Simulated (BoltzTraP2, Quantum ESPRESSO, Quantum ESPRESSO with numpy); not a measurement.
## Band extrema and thermoelectric coefficients of AlAs

Aim: where do the bands of AlAs have their extrema, how heavy are electrons and holes, and what Seebeck coefficient follows?

Main program and level: Quantum ESPRESSO 7.5; DFT PBE, scalar-relativistic, plane waves, PseudoDojo norm-conserving pseudopotentials.

This is a report of a sequence of runs, with most program output left out.

## (1) Starting point

The structure is cubic, space group F-43m (No. 216). Conventional cell: a = 5.661 Å, b = 5.661 Å, c = 5.661 Å, α = 90.00°, β = 90.00°, γ = 90.00°. Nearest to Al lie 4 As at 2.45 Å. Nearest to As lie 4 Al at 2.45 Å. Farther neighbours are not listed.

## (2) A first look on a coarse mesh

A cheap first run: it tells metal from semiconductor and sets the mesh and the occupations of what follows.

The input, probe.in:

```
&CONTROL
  calculation = 'scf'
  prefix      = 'x'
  outdir      = './tmp'
  pseudo_dir  = './pseudo'
  tprnfor     = .true.
  tstress     = .true.
  verbosity   = 'high'
/
&SYSTEM
  ibrav       = 0
  nat         = 2
  ntyp        = 2
  ecutwfc     = 84.0
  occupations = 'smearing'
  smearing    = 'gaussian'
  degauss     = 0.01
/
&ELECTRONS
  conv_thr         = 1.0d-07
  mixing_beta      = 0.7
  electron_maxstep = 100
/
ATOMIC_SPECIES
 Al     26.9815  Al.upf
 As     74.9216  As.upf
CELL_PARAMETERS angstrom
     0.000000000    2.830400000    2.830400000
     2.830400000    0.000000000    2.830400000
     2.830400000    2.830400000    0.000000000
ATOMIC_POSITIONS crystal
 Al     0.000000000   0.000000000   0.000000000
 As     0.750000000   0.750000000   0.750000000
K_POINTS automatic
 6 6 6 0 0 0
```

On the command line:

```console
> OMP_NUM_THREADS=1 mpirun -n 8 pw.x -nk 8 -in probe.in > probe.out
```

The job ended after 7.3 s (8 MPI ranks of Arm Neoverse N1, shared host; peak memory 0.08 GiB; 46 s of CPU time).

This step gave:

* free energy: -2950.2435 eV
* energy per atom: -1475.1217 eV
* volume per atom: 22.67 Å³
* pressure: 2.561 GPa
* gap on the ground-state mesh: 1.436 eV

The cell starts compressed (2.6 GPa), and the mesh shows a gap of 1.44 eV.

## (3) Ground state

The self-consistent density of the unstrained cell, on which its band runs build.

scf.in, as its differences from probe.in of step 2:

```diff
@@ -7,3 +7,2 @@
   tstress     = .true.
-  verbosity   = 'high'
 /
@@ -14,8 +13,7 @@
   ecutwfc     = 84.0
-  occupations = 'smearing'
-  smearing    = 'gaussian'
-  degauss     = 0.01
+  occupations = 'fixed'
+  nbnd        = 11
 /
 &ELECTRONS
-  conv_thr         = 1.0d-07
+  conv_thr         = 1.0d-12
   mixing_beta      = 0.7
@@ -34,2 +32,2 @@
 K_POINTS automatic
- 6 6 6 0 0 0
+ 8 8 8 0 0 0
```

On the command line:

```console
> OMP_NUM_THREADS=1 mpirun -n 8 pw.x -nk 8 -in scf.in > scf.out
```

Wall time 14 s (8 MPI ranks); peak memory 0.08 GiB.

This step gave:

| Property | Result |
| --- | --- |
| free energy | -2950.2540 eV |
| energy per atom | -1475.1270 eV |
| pressure | 2.565 GPa |
| gap on the ground-state mesh | 1.439 eV |

At this level the gap is 1.44 eV on the k-mesh of the self-consistent run, which can miss the band edges.

## (4) Band mesh and path

Transport needs the bands over the whole zone. They are solved at fixed density on 20×20×20 points, with empty bands.

The input, nscf.in:

```
&CONTROL
  verbosity = 'high'
  calculation = 'nscf'
  prefix      = 'x'
  outdir      = './tmp'
  pseudo_dir  = './pseudo'
/
&SYSTEM
  nbnd = 17
  ibrav       = 0
  nat         = 2
  ntyp        = 2
  ecutwfc     = 84.0
  occupations = 'fixed'
/
&ELECTRONS
  diago_full_acc = .true.
  diago_thr_init = 1.0d-9
  conv_thr         = 1.0d-12
  mixing_beta      = 0.7
  electron_maxstep = 100
/
ATOMIC_SPECIES
 Al     26.9815  Al.upf
 As     74.9216  As.upf
CELL_PARAMETERS angstrom
     0.000000000    2.830400000    2.830400000
     2.830400000    0.000000000    2.830400000
     2.830400000    2.830400000    0.000000000
ATOMIC_POSITIONS crystal
 Al     0.000000000   0.000000000   0.000000000
 As     0.750000000   0.750000000   0.750000000
K_POINTS automatic
 20 20 20 0 0 0
```

On the command line:

```console
> OMP_NUM_THREADS=1 mpirun -n 8 pw.x -nk 8 -in nscf.in > nscf.out
```

Run time: 73 s. Hardware: 8 MPI ranks; peak memory 0.08 GiB; 8.4 min of CPU time.

Numbers from this step:

| Item | Value |
| --- | --- |
| gap on the band mesh | 1.439 eV |

## (5) Effective masses

The curvature is taken from levels at small steps around each extremum, in 13 directions and at two step lengths.

bands.in, as its differences from nscf.in of step 4:

```diff
@@ -2,3 +2,3 @@
   verbosity = 'high'
-  calculation = 'nscf'
+  calculation = 'bands'
   prefix      = 'x'
@@ -32,3 +32,12 @@
  As     0.750000000   0.750000000   0.750000000
-K_POINTS automatic
- 20 20 20 0 0 0
+K_POINTS crystal
+ 212
+   0.000000000 -0.500000000 -0.500000000 1
+   0.000000000 -0.481981114 -0.481981114 1
+   0.018018886 -0.500000000 -0.481981114 1
+   0.018018886 -0.481981114 -0.500000000 1
+   0.012741277 -0.487258723 -0.474517447 1
+  -0.012741277 -0.487258723 -0.500000000 1
+   0.012741277 -0.474517447 -0.487258723 1
+  -0.012741277 -0.500000000 -0.487258723 1
+      [... 204 more points cut here ...]
```

On the command line:

```console
> OMP_NUM_THREADS=1 mpirun -n 8 pw.x -nk 8 -in bands.in > bands.out
```

It took 67 s on 8 MPI ranks; peak memory 0.08 GiB; 7.8 min of CPU time.

Numbers from this step:

```
gap                             : 1.439 eV
least direct gap at the extrema : 2.046 eV
```

Principal masses from central differences at 0.008 and 0.03 1/Å; none where several bands meet, where no mass tensor could be fitted or where the gap at the point is too small for a parabola; 0.04 and 0.08 1/Å away from Γ, where the plane-wave count jumps with k. Band extrema:

```csv
band,point,k1,k2,k3,valleys in the zone,degeneracy,E - E_VBM (eV),direct gap there (eV),m1 (m_e),m2 (m_e),m3 (m_e),DOS mass of one valley (m_e),conductivity mass (m_e),non-parabolicity (1/eV)
conduction,X,0,-0.5,-0.5,3,1,1.439,3.611,0.242,0.242,0.838,0.366,0.317,-
conduction,Γ,0,0,0,1,1,2.046,2.046,0.114,0.114,0.114,0.114,0.114,0.63
conduction,L,0,0,-0.5,4,1,2.144,2.968,0.146,0.146,1.6,0.324,0.209,-
valence,Γ,0,0,0,1,3,0,2.046,-,-,-,-,-,-
```

Cartesian directions of the cell. Directional masses, by row:

```csv
band,point,branch from the edge,offset from the edge (eV),m along 100 (m_e),m along 010 (m_e),m along 001 (m_e),m along 110 (m_e),m along 101 (m_e),m along 011 (m_e),m along 111 (m_e)
conduction,X,1,0,0.853,0.239,0.239,0.372,0.372,0.245,0.318
conduction,Γ,1,0,0.114,0.114,0.114,0.114,0.114,0.114,0.114
conduction,L,1,0,0.209,0.209,0.209,0.369,0.146,0.146,0.162
valence,Γ,1,0,0.479,0.479,0.479,5.1,5.1,5.1,1.21
valence,Γ,2,0,0.479,0.479,0.479,0.479,0.479,0.479,1.21
valence,Γ,3,0,0.119,0.119,0.119,0.0973,0.0973,0.0973,0.0917
```

The band alignment (eV, zero at the valence-band maximum):

```csv
,energy (eV)
conduction X,1.44
conduction Γ,2.05
conduction L,2.14
valence Γ,0.00
valence Γ,0.00
valence Γ,0.00
```

The refined gap is 1.439 eV, within a few meV of the value on the ground-state mesh. The valence top is threefold here, which spin–orbit coupling would split.

## (6) Transport from the interpolated bands

Boltzmann transport with one relaxation time: doping only moves the chemical potential, and τ drops out of the Seebeck and Hall coefficients.

This step: DFT PBE, scalar-relativistic, plane waves, PseudoDojo norm-conserving pseudopotentials (Quantum ESPRESSO with numpy post-processing).

Numbers from this step:

```yaml
hole_density_of_states_mass_at_300_k: 1.92 m_e, all valleys
electron_density_of_states_mass_at_300_k: 0.774 m_e, all valleys; rough where light
gap_used: 1.439 eV
```

Rigid bands, constant relaxation time; rows that the mesh does not resolve are left out; x, y and z agree. Transport, by row, the first 40 of 48 rows:

| T (K) | doping (cm^-3, + holes) | mu - E_VBM (eV) | S x (uV/K) | sigma/tau x (1/(Ω m s)) | kappa_e/tau x (W/(m K s)) | S² sigma/tau x (W/(m K² s)) | R_H, B along z (cm³/C) | Lorenz number (1e-8 V²/K²) | conductivity mass (m_e) | minority/majority carriers | mean S with tau ~ 1/DOS (uV/K) |
| --- | --- | --- | --- | --- | --- | --- | --- | --- | --- | --- | --- |
| 300 | -1.00e21 | 1.839 | -29 | 6.54e19 | 4.76e14 | 5.49e10 | -0.00443 | 2.43 | 0.431 | 8.40e-33 | -11.7 |
| 300 | -3.00e20 | 1.634 | -53.9 | 2.23e19 | 1.56e14 | 6.47e10 | -0.0178 | 2.33 | 0.379 | 7.80e-29 | -28.1 |
| 300 | -1.00e20 | 1.532 | -100.4 | 8.02e18 | 5.15e13 | 8.09e10 | -0.0556 | 2.14 | 0.351 | 1.20e-26 | -65.8 |
| 300 | -3.00e19 | 1.469 | -179.3 | 2.49e18 | 1.46e13 | 8.01e10 | -0.187 | 1.95 | 0.339 | 4.70e-25 | -136.7 |
| 300 | -1.00e19 | 1.431 | -265.4 | 8.40e17 | 4.73e12 | 5.91e10 | -0.562 | 1.88 | 0.336 | 6.20e-24 | -218.7 |
| 300 | -3.00e18 | 1.396 | -365.9 | 2.53e17 | 1.40e12 | 3.39e10 | -1.87 | 1.85 | 0.334 | 7.90e-23 | -317.5 |
| 300 | -1.00e18 | 1.367 | -459.6 | 8.44e16 | 4.65e11 | 1.78e10 | -5.62 | 1.84 | 0.334 | 7.40e-22 | -410.7 |
| 300 | -1.00e17 | 1.306 | -657.6 | 8.44e15 | 4.64e10 | 3.65e9 | -56.2 | 1.83 | 0.334 | 7.50e-20 | -608.5 |
| 300 | 1.00e17 | 0.1681 | 783.9 | 5.99e15 | 2.93e10 | 3.68e9 | 58.9 | 1.63 | 0.47 | 7.50e-20 | 744.6 |
| 300 | 1.00e18 | 0.1085 | 585.5 | 5.99e16 | 2.93e11 | 2.05e10 | 5.88 | 1.63 | 0.47 | 7.50e-22 | 546.3 |
| 300 | 3.00e18 | 0.0799 | 490.9 | 1.80e17 | 8.81e11 | 4.33e10 | 1.96 | 1.63 | 0.47 | 8.30e-23 | 452.1 |
| 300 | 1.00e19 | 0.0479 | 387.4 | 6.00e17 | 2.95e12 | 9.00e10 | 0.585 | 1.64 | 0.47 | 7.20e-24 | 349.9 |
| 300 | 3.00e19 | 0.0172 | 293.5 | 1.80e18 | 8.99e12 | 1.55e11 | 0.193 | 1.66 | 0.469 | 7.30e-25 | 258.9 |
| 300 | 1.00e20 | -0.0221 | 192.9 | 5.99e18 | 3.15e13 | 2.23e11 | 0.056 | 1.75 | 0.471 | 4.80e-26 | 164.2 |
| 300 | 3.00e20 | -0.0738 | 110.6 | 1.73e19 | 1.04e14 | 2.12e11 | 0.0176 | 2.01 | 0.488 | 2.20e-27 | 84 |
| 300 | 1.00e21 | -0.179 | 54.8 | 5.22e19 | 3.62e14 | 1.57e11 | 0.0049 | 2.31 | 0.54 | 1.10e-29 | 34.7 |
| 600 | -1.00e21 | 1.832 | -58.2 | 6.51e19 | 9.35e14 | 2.20e11 | -0.00437 | 2.39 | 0.433 | 8.20e-17 | -25.2 |
| 600 | -3.00e20 | 1.621 | -103.6 | 2.18e19 | 2.86e14 | 2.34e11 | -0.0174 | 2.19 | 0.388 | 1.60e-14 | -60.9 |
| 600 | -1.00e20 | 1.507 | -171.5 | 7.70e18 | 9.26e13 | 2.26e11 | -0.0544 | 2.01 | 0.366 | 4.30e-13 | -123.1 |
| 600 | -3.00e19 | 1.423 | -264 | 2.37e18 | 2.70e13 | 1.65e11 | -0.184 | 1.9 | 0.357 | 7.40e-12 | -212.4 |
| 600 | -1.00e19 | 1.359 | -355.3 | 7.95e17 | 8.92e12 | 1.00e11 | -0.553 | 1.87 | 0.354 | 7.60e-11 | -302.4 |
| 600 | -3.00e18 | 1.294 | -457.8 | 2.39e17 | 2.67e12 | 5.01e10 | -1.84 | 1.86 | 0.353 | 8.90e-10 | -404.4 |
| 600 | -1.00e18 | 1.237 | -552.1 | 7.98e16 | 8.88e11 | 2.43e10 | -5.53 | 1.85 | 0.353 | 8.10e-9 | -498.6 |
| 600 | -1.00e17 | 1.117 | -750.4 | 7.98e15 | 8.87e10 | 4.49e9 | -55.3 | 1.85 | 0.353 | 8.10e-7 | -696.8 |
| 600 | 1.00e17 | 0.3926 | 862.9 | 5.66e15 | 5.83e10 | 4.22e9 | 53.7 | 1.71 | 0.498 | 8.20e-7 | 824.6 |
| 600 | 1.00e18 | 0.2735 | 664.5 | 5.66e16 | 5.82e11 | 2.50e10 | 5.37 | 1.71 | 0.498 | 8.10e-9 | 626.2 |
| 600 | 3.00e18 | 0.2165 | 569.9 | 1.70e17 | 1.75e12 | 5.52e10 | 1.79 | 1.72 | 0.498 | 9.00e-10 | 531.7 |
| 600 | 1.00e19 | 0.1536 | 466.3 | 5.66e17 | 5.84e12 | 1.23e11 | 0.536 | 1.72 | 0.498 | 8.00e-11 | 428.2 |
| 600 | 3.00e19 | 0.0951 | 372.2 | 1.69e18 | 1.76e13 | 2.35e11 | 0.178 | 1.73 | 0.499 | 8.60e-12 | 334.4 |
| 600 | 1.00e20 | 0.0267 | 270.6 | 5.60e18 | 5.98e13 | 4.10e11 | 0.0528 | 1.78 | 0.503 | 6.90e-13 | 233.4 |
| 600 | 3.00e20 | -0.0475 | 182.7 | 1.64e19 | 1.86e14 | 5.48e11 | 0.0171 | 1.89 | 0.514 | 5.50e-14 | 146.4 |
| 600 | 1.00e21 | -0.1677 | 102.9 | 5.14e19 | 6.52e14 | 5.45e11 | 0.00483 | 2.11 | 0.548 | 1.60e-15 | 71.2 |
| 900 | -1.00e21 | 1.818 | -88 | 6.47e19 | 1.41e15 | 5.00e11 | -0.0043 | 2.41 | 0.436 | 2.40e-11 | -40.5 |
| 900 | -3.00e20 | 1.598 | -146.5 | 2.12e19 | 4.13e14 | 4.55e11 | -0.0168 | 2.16 | 0.398 | 1.40e-9 | -92.6 |
| 900 | -1.00e20 | 1.467 | -223.3 | 7.38e18 | 1.34e14 | 3.68e11 | -0.0526 | 2.02 | 0.382 | 2.30e-8 | -166.3 |
| 900 | -3.00e19 | 1.356 | -320 | 2.26e18 | 3.97e13 | 2.31e11 | -0.178 | 1.96 | 0.375 | 3.10e-7 | -261.5 |
| 900 | -1.00e19 | 1.266 | -412.6 | 7.56e17 | 1.32e13 | 1.29e11 | -0.536 | 1.94 | 0.373 | 3.00e-6 | -353.6 |
| 900 | -3.00e18 | 1.17 | -515.6 | 2.27e17 | 3.97e12 | 6.04e10 | -1.79 | 1.94 | 0.372 | 3.40e-5 | -456.4 |
| 900 | -1.00e18 | 1.085 | -609.6 | 7.58e16 | 1.38e12 | 2.82e10 | -5.36 | 2.02 | 0.372 | 3.10e-4 | -550.7 |
| 900 | -1.00e17 | 0.9081 | -764.4 | 7.98e15 | 7.26e11 | 4.66e9 | -49.3 | 10.1 | 0.364 | 0.029 | -735.9 |

Mean of the diagonal. The Seebeck coefficient by p-type doping:

```csv
p-type doping (cm^-3),300 K (μV/K),600 K (μV/K),900 K (μV/K)
1.0e17,784,863,831
1.0e18,586,664,715
3.0e18,491,570,621
1.0e19,387,466,518
3.0e19,294,372,423
1.0e20,193,271,321
3.0e20,111,183,231
1.0e21,54.8,103,142
```

Density of states against energy, zero at the valence-band maximum; read off at these points:

energy (eV), density of states (states/eV/cell) and a bar:
```
    -1.50       1.68 ##############################
    -1.40       1.60 #############################
    -1.30       1.55 ############################
    -1.20       1.56 ############################
    -1.10       1.53 ###########################
    -1.00       1.51 ###########################
    -0.90       1.53 ###########################
    -0.80       1.26 ######################
    -0.70       0.99 ##################
    -0.60       0.81 ##############
    -0.50       0.69 ############
    -0.40       0.61 ###########
    -0.30       0.50 #########
    -0.20       0.40 #######
    -0.10       0.26 #####
     0.00       0.02 
     0.10       0.00 
     0.20       0.00 
     0.30       0.00 
     0.40       0.00 
     0.50       0.00 
     0.60       0.00 
     0.70       0.00 
     0.80       0.00 
     0.90       0.00 
     1.00       0.00 
     1.10       0.00 
     1.20       0.00 
     1.30       0.00 
     1.40       0.00 
     1.50       0.05 #
     1.60       0.09 ##
     1.70       0.13 ##
     1.80       0.17 ###
     1.90       0.25 ####
     2.00       0.29 #####
     2.10       0.35 ######
     2.20       0.47 ########
     2.30       0.56 ##########
     2.40       0.69 ############
     2.50       0.82 ###############
     2.60       0.95 #################
     2.70       1.05 ###################
     2.80       1.23 ######################
     2.88       1.47 ##########################
     2.90       1.41 #########################
```

Settings: bands on 20×20×20 points, 1607 star functions (5 a point), sums on 120×120×120; no shift of the gap.

The thermal density-of-states mass of electrons, 0.77 mₑ, agrees with 0.76 mₑ from the curvature and the valley count.

## (7) BoltzTraP2

BoltzTraP2 reads the same dense bands, as an independent check.

This step: DFT PBE, scalar-relativistic, plane waves, PseudoDojo norm-conserving pseudopotentials; rigid bands, constant relaxation time (BoltzTraP2 26.3.1).

On the command line:

```console
> btp2 -vv -n 8 interpolate -m 5 -e -0.1 -E 0.1 x.save
> btp2 -vv -n 8 integrate interpolation.bt2 300:1000:300
```

It took 12 s on 8 threads; peak memory 0.49 GiB; 13 s of CPU time.

Resolved: 1.6 or more steps of the interpolation mesh to the thermal or Fermi wavevector, and some 400 points in the thermal shell; interpolated between the rows of .condtens and .halltens to the stated doping; x, y and z agree. Transport, by row:

| T (K) | doping (cm^-3, + holes) | mu - E_VBM (eV) | S x (uV/K) | sigma/tau x (1/(Ω m s)) | kappa_e/tau x (W/(m K s)) | R_H xyz, B along z (cm³/C) | resolved by the mesh |
| --- | --- | --- | --- | --- | --- | --- | --- |
| 300 | -1.00e21 | 1.84 | -30 | 6.51e19 | 4.78e14 | -0.00439 | yes |
| 300 | -3.00e20 | 1.636 | -57.4 | 2.23e19 | 1.56e14 | -0.0178 | no |
| 300 | -1.00e20 | 1.532 | -98.5 | 7.94e18 | 5.06e13 | -0.0563 | no |
| 300 | -3.00e19 | 1.468 | -179.8 | 2.43e18 | 1.43e13 | -0.192 | no |
| 300 | -1.00e19 | 1.43 | -264 | 8.16e17 | 4.72e12 | -0.58 | no |
| 300 | -1.00e18 | 1.366 | -457 | 8.26e16 | 4.66e11 | -5.77 | no |
| 300 | 1.00e18 | 0.1085 | 587.8 | 5.98e16 | 2.82e11 | 5.71 | yes |
| 300 | 1.00e19 | 0.0479 | 389.4 | 6.01e17 | 2.85e12 | 0.57 | yes |
| 300 | 3.00e19 | 0.017 | 294.7 | 1.82e18 | 8.71e12 | 0.189 | yes |
| 300 | 1.00e20 | -0.0223 | 191.7 | 6.06e18 | 3.12e13 | 0.0559 | yes |
| 300 | 3.00e20 | -0.0736 | 110.8 | 1.72e19 | 1.06e14 | 0.0175 | no |
| 300 | 1.00e21 | -0.1789 | 55.5 | 5.21e19 | 3.64e14 | 0.00494 | no |
| 600 | -1.00e21 | 1.832 | -57.2 | 6.51e19 | 9.40e14 | -0.00437 | yes |
| 600 | -3.00e20 | 1.622 | -105.2 | 2.18e19 | 2.86e14 | -0.0173 | yes |
| 600 | -1.00e20 | 1.508 | -171.8 | 7.62e18 | 9.33e13 | -0.055 | no |
| 600 | -3.00e19 | 1.423 | -264 | 2.34e18 | 2.71e13 | -0.186 | yes |
| 600 | -1.00e19 | 1.359 | -355 | 7.83e17 | 8.95e12 | -0.562 | yes |
| 600 | -1.00e18 | 1.236 | -551.7 | 7.86e16 | 8.89e11 | -5.63 | yes |
| 600 | 1.00e18 | 0.2736 | 664.5 | 5.67e16 | 5.79e11 | 5.34 | yes |
| 600 | 1.00e19 | 0.1537 | 466.3 | 5.67e17 | 5.83e12 | 0.533 | yes |
| 600 | 3.00e19 | 0.0952 | 372.2 | 1.70e18 | 1.76e13 | 0.177 | yes |
| 600 | 1.00e20 | 0.0268 | 270.5 | 5.61e18 | 5.98e13 | 0.0526 | yes |
| 600 | 3.00e20 | -0.0474 | 182.7 | 1.64e19 | 1.87e14 | 0.0171 | yes |
| 600 | 1.00e21 | -0.1675 | 103.1 | 5.14e19 | 6.51e14 | 0.00481 | yes |
| 900 | -1.00e21 | 1.818 | -87.6 | 6.48e19 | 1.41e15 | -0.0043 | yes |
| 900 | -3.00e20 | 1.599 | -147.2 | 2.12e19 | 4.12e14 | -0.0167 | yes |
| 900 | -1.00e20 | 1.467 | -224 | 7.35e18 | 1.35e14 | -0.0529 | yes |
| 900 | -3.00e19 | 1.356 | -320.5 | 2.24e18 | 3.98e13 | -0.179 | yes |
| 900 | -1.00e19 | 1.266 | -413 | 7.50e17 | 1.32e13 | -0.54 | yes |
| 900 | -1.00e18 | 1.085 | -610 | 7.52e16 | 1.37e12 | -5.41 | yes |
| 900 | 1.00e18 | 0.4586 | 714.9 | 5.38e16 | 9.32e11 | 5.08 | yes |
| 900 | 1.00e19 | 0.2794 | 517.6 | 5.38e17 | 8.56e12 | 0.509 | yes |
| 900 | 3.00e19 | 0.1927 | 423.4 | 1.61e18 | 2.57e13 | 0.169 | yes |
| 900 | 1.00e20 | 0.0943 | 321.2 | 5.34e18 | 8.64e13 | 0.0505 | yes |
| 900 | 3.00e20 | -0.0052 | 230.9 | 1.58e19 | 2.64e14 | 0.0165 | yes |
| 900 | 1.00e21 | -0.1468 | 142.1 | 5.03e19 | 9.11e14 | 0.00472 | yes |

Where its mesh resolves the carriers it lies within 3 µV/K of the own sums, in the mean over directions.

## (8) Outcome

```yaml
gap: 1.439 eV, indirect
valence_band_maximum: Γ
conduction_band_minimum: X
electron_masses_m: 0.242, 0.242, 0.838
electron_valleys: 3
hole_masses_along_100_from_the_top_branch_down_m: 0.479, 0.479, 0.119
hole_masses_along_111_from_the_top_branch_down_m: 1.21, 1.21, 0.0917
seebeck_coefficient_at_300_k_n_type_1e19_cm_minus3_x_y_z: -265, -265, -265 µV/K
seebeck_coefficient_at_300_k_p_type_1e19_cm_minus3_x_y_z: 387, 387, 387 µV/K
```

In words: AlAs has an indirect gap of 1.44 eV at this level, from Γ to X, with conductivity masses of 0.32 mₑ (from the curvature) for electrons and 0.47 mₑ (thermal average) for holes. The conduction valley is strongly anisotropic: its heaviest mass is 3.5 times its lightest. The valence top is 3-fold degenerate, so holes have several branches whose masses depend on direction. Spin–orbit coupling, left out here, would split a branch off, which lowers the hole density of states and the p-type Seebeck coefficient. At 1e20 cm⁻³ and 300 K the power factor over τ is larger for holes, by a factor of 2.8; equal relaxation times are assumed, which favours heavy bands. BoltzTraP2 and the finer own interpolation differ by 0 µV/K in the median over 28 shared points, 2 at most. Between 1e17 and 1e18 cm⁻³ the Seebeck coefficient of holes falls by 198 µV/K, the (k/e) ln 10 = 198 µV/K a decade of a non-degenerate gas. Semilocal functionals usually give gaps that are too small, and light masses that are too light along with them. Spin–orbit coupling is left out, which can shift and split bands of the heavier elements.

[Launcher and loader lines and one remark on files are left out of these logs.]

[Logs are printed without paths, hosts, clocks, repeated set-up lines and the standing remarks that a program may print on its own settings, such as how far it seeks lower states.]

[Hosts, paths, dates, database ids (printed as entryN), source tags and the programs' standing remarks are cut or masked in the printed files.]
